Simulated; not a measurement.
# Mn3ZnN: parallel and opposed starts, part 2 of 2

Does Mn3ZnN prefer parallel or opposed moments?

Plane-wave spin-polarised DFT; first run at PBEsol; each input names its own settings.

So far, largest site moment (μB): step 2 (start 1: ferro +++) 1.99; step 3 (order 2, typed as ferri ++−) 2.41; step 4 (order 3, typed as antiferro q=(0,1/2,1/2) +−+−+−) 2.35.

In doubt: warnings of the run leave room for a lower electronic state (steps 5, 6), so energies may not be the lowest and differences between runs may mislead; couplings from runs with rigid moments are approximate, which bears on exchange couplings and what follows from them.

### 5. Order 4, typed as antiferro q=(1/2,1/2,1/2) +−+−+−

Level of this step: PBEsol; plane-wave spin-polarised DFT, collinear, default PAW files, self-consistent single point.

A self-consistent run from these starting moments shows which magnetic state they lead to.

The cell is doubled to 10 atoms to hold this order.

This run holds the same structure in another cell (a 3.902 → 7.804 Å, b 7.804 → 5.518 Å, α 45.0 → 60.0°, β 90.0 → 45.0°, γ 90.0 → 45.0°).

input.yaml reads:

```yaml
crystal:
  lattice:
    - [7.804, 0.0, 0.0]
    - [3.902, 3.902, 0.0]
    - [3.902, 0.0, 3.902]
  atoms:
    - { symbol: Mn, position: [0.5, 0.5, 0.5], spin: 3.5 }
    - { symbol: Mn, position: [0.0, 0.5, 0.5], spin: -3.5 }
    - { symbol: Mn, position: [0.0, 0.0, 0.5], spin: 3.5 }
    - { symbol: Mn, position: [0.5, 0.0, 0.5], spin: -3.5 }
    - { symbol: Mn, position: [0.0, 0.5, 0.0], spin: 3.5 }
    - { symbol: Mn, position: [0.5, 0.5, 0.0], spin: -3.5 }
    - { symbol: Zn, position: [0.0, 0.0, 0.0] }
    - { symbol: Zn, position: [0.5, 0.0, 0.0] }
    - { symbol: "N", position: [0.75, 0.5, 0.5] }
    - { symbol: "N", position: [0.25, 0.5, 0.5] }
magnetization:
  spin_polarized: true
kpoints:
  mp_grid: { grid: [5, 10, 10] }
hamiltonian:
  xc: pbesol
scf:
  occupations: { method: fermi_dirac, width: 0.15 }
checkpoint:
  write: ground.run
  compress: false
  write_wavefunctions: false
  write_every: 100000
```

Run with:

```bash
> dft run input.yaml --threads 4 --pin off --max-ram 8192MiB --backend cpu --events-out ev --progress --plain --runs-dir out
```

Numbers of over 12 decimals in the logs are rounded to 6 here.

Log:

```text
[...]
Crystal: 10 atoms, lattice volume = 118.821 Å³
Basis set: ecut = 420 eV, 2277 PW (Γ)
Bands: 88, of which v1, the nominal top of the filled ones, is band 62 counted from 1 (61 counted from 0)
Symmetry: 12 space group operations
[...]
k-points: 58 of 500
[...]
Starting moments: Σ|m| = 21 μB on 6 of 10 sites
[...]
Free energy (F): -30533.658368 eV
[...]
Internal energy: -30532.854361 eV  (E = F + TS)
E sigma→0 (E₀):  -30533.256365 eV
Entropy (-TS):   -0.804007 eV (-80.401 meV/atom)
Fermi energy:    14.857918 eV
[...]
[key lines of the parts left out:]
SCF converged after 13 iterations
Magnetization: 0.0000 μB (62.0000 up, 62.0000 down)
```

Elapsed: 35 s, on 4 threads of Arm Neoverse V1, shared host; peak memory 1.2 GiB; 2.2 min of CPU time.

The run ends antiferromagnetic, with moments up to 1.95 μB, 17.7 meV an atom below the first run in free energy.

### 6. Run 5 (antiferro q=(0,0,1/2) +−−++−)

A self-consistent run from these starting moments shows which magnetic state they lead to.

The cell is doubled to 10 atoms to hold this order.

This run holds the same structure in another cell (a 7.804 → 3.902 Å, b 5.518 → 3.902 Å, c 5.518 → 7.804 Å, α 60.0 → 90.0°, β 45.0 → 90.0°, γ 45.0 → 90.0°).

input.yaml, the sections that differ from step 5:

```yaml
crystal:
  lattice:
    - [3.902, 0.0, 0.0]
    - [0.0, 3.902, 0.0]
    - [0.0, 0.0, 7.804]
  atoms:
    - { symbol: Mn, position: [0.0, 0.5, 0.25], spin: 3.5 }
    - { symbol: Mn, position: [0.0, 0.5, 0.75], spin: -3.5 }
    - { symbol: Mn, position: [0.5, 0.0, 0.25], spin: -3.5 }
    - { symbol: Mn, position: [0.5, 0.0, 0.75], spin: 3.5 }
    - { symbol: Mn, position: [0.5, 0.5, 0.0], spin: 3.5 }
    - { symbol: Mn, position: [0.5, 0.5, 0.5], spin: -3.5 }
    - { symbol: Zn, position: [0.0, 0.0, 0.0] }
    - { symbol: Zn, position: [0.0, 0.0, 0.5] }
    - { symbol: "N", position: [0.5, 0.5, 0.25] }
    - { symbol: "N", position: [0.5, 0.5, 0.75] }
kpoints:
  mp_grid: { grid: [10, 10, 5] }
# magnetization, hamiltonian, scf, checkpoint: as in step 5
```

Log:

```text
[...]
Crystal: 10 atoms, lattice volume = 118.821 Å³
Basis set: ecut = 420 eV, 2355 PW (Γ)
Bands: 88, of which v1, the nominal top of the filled ones, is band 62 counted from 1 (61 counted from 0)
Symmetry: 8 space group operations
[...]
k-points: 63 of 500 (time reversal used)
[...]
Starting moments: Σ|m| = 21 μB on 6 of 10 sites
[...]
Free energy (F): -30533.844604 eV
[...]
Internal energy: -30533.195734 eV  (E = F + TS)
E sigma→0 (E₀):  -30533.520169 eV
Entropy (-TS):   -0.648870 eV (-64.887 meV/atom)
Fermi energy:    14.942679 eV
[...]
[key lines of the parts left out:]
SCF converged after 15 iterations
Magnetization: 0.0000 μB (62.0000 up, 62.0000 down)
```

Elapsed: 50 s, on 4 threads; peak memory 1.1 GiB.

The run ends antiferromagnetic, with moments up to 2.30 μB, 36.4 meV an atom below the first run in free energy.

### 7. Ranking

Lowest of the starts tried; no proof of the ground state. Ranking, by row:

| typed order | final state | order kept | energy over the lowest (meV an atom) | energy (meV a magnetic atom) | largest moment (μB) | net moment (μB a cell) | atoms |
| --- | --- | --- | --- | --- | --- | --- | --- |
| antiferro q=(0,0,1/2) +--++- | antiferromagnetic | yes | 0 | 0 | 2.302 | 0 | 10 |
| antiferro q=(0,1/2,1/2) +-+-+- | antiferromagnetic | yes | 7.33 | 12.22 | 2.354 | 0 | 10 |
| ferri ++- | ferrimagnetic | yes | 15.82 | 26.37 | 2.409 | 1.177 | 5 |
| antiferro q=(1/2,1/2,1/2) +-+-+- | antiferromagnetic | yes | 18.62 | 31.04 | 1.95 | 0 | 10 |
| ferro +++ | ferromagnetic | yes | 36.35 | 60.59 | 1.991 | 6.627 | 5 |

### 8. Against a Heisenberg model

Couplings from a run on the lowest state (rigid moments), the nearest shells, then any above a tenth of the largest J:

| pair | distance (Å) | mean J (meV) | range within the shell (meV) |
| --- | --- | --- | --- |
| Mn–Mn | 2.76 | -0.117 | 6.9 |
| Mn–Mn | 3.90 | -0.342 | 22 |
| Mn–Mn | 4.78 | -0.809 | 2.3 |
| Mn–Mn | 5.52 | 0.344 | 1.3 |
| Mn–Mn | 6.17 | 0.0312 | 1.5 |

With E = −Σ J e·e over ordered pairs, summed pair by pair out to 6.76 Å, the orders cost (meV a magnetic atom):

| typed order | self-consistent | from the couplings |
| --- | --- | --- |
| antiferro q=(0,0,1/2) +--++- | 0.0 | 0.0 |
| antiferro q=(0,1/2,1/2) +-+-+- | 12.2 | 9.2 |
| ferri ++- | 26.4 | 12.6 |
| antiferro q=(1/2,1/2,1/2) +-+-+- | 31.0 | 19.0 |
| ferro +++ | 60.6 | 37.6 |

### 9. Summary of results

| Quantity | Value |
| --- | --- |
| lowest state found | antiferromagnetic (typed antiferro q=(0,0,1/2) +−−++−) |
| largest site moment in that state | 2.30 μB |
| net moment a cell in that state | 0 μB |
| next state | antiferromagnetic, 12.2 meV a magnetic atom higher |

What this shows: Of the runs that finished, the antiferromagnetic state from the start «antiferro q=(0,0,1/2) +−−++−» lies lowest, with moments up to 2.30 μB, 12 meV a magnetic atom below the next, another antiferromagnetic state. A coupling run on the lowest state with moments reads a negative rotation (-194 meV a cell at q = (-0.50, -0.50, 0.00) of its cell, a point of a coarse mesh), so another order, collinear or not, may lie lower; for orders in the ranking the self-consistent energies outweigh this reading. The couplings rank the orders as the self-consistent runs do; the largest miss is 23.0 meV, on an order at 60.6 meV. These are free energies at a smearing of 0.15 eV; extrapolated to zero width the step to the next state is 16.3 meV a magnetic atom.

To bear in mind: Only free energies at a smearing of 0.15 eV are compared; with states at the Fermi level the differences shift at zero width. Only 5 distinct end states were reached, which is no proof of the ground state: further patterns and wavevectors are not in the ranking. The cell is a database entry; whether it is the phase that this substance takes at low temperature was not checked, so the results belong to this structure alone.

[Logs and program files are shortened in this print: banners, set-up blocks, solver, clock and traceback lines can be left out without a mark of their own.]

[Logs are printed without paths, hosts, clocks, repeated set-up lines and the standing remarks that a program may print on its own settings, such as how far it seeks lower states.]

[Hosts, paths, dates, database ids (printed as entryN), source tags and the programs' standing remarks are cut or masked in the printed files.]

[Where a cell is said to come from a database of computed structures, the database is the Materials Project.]
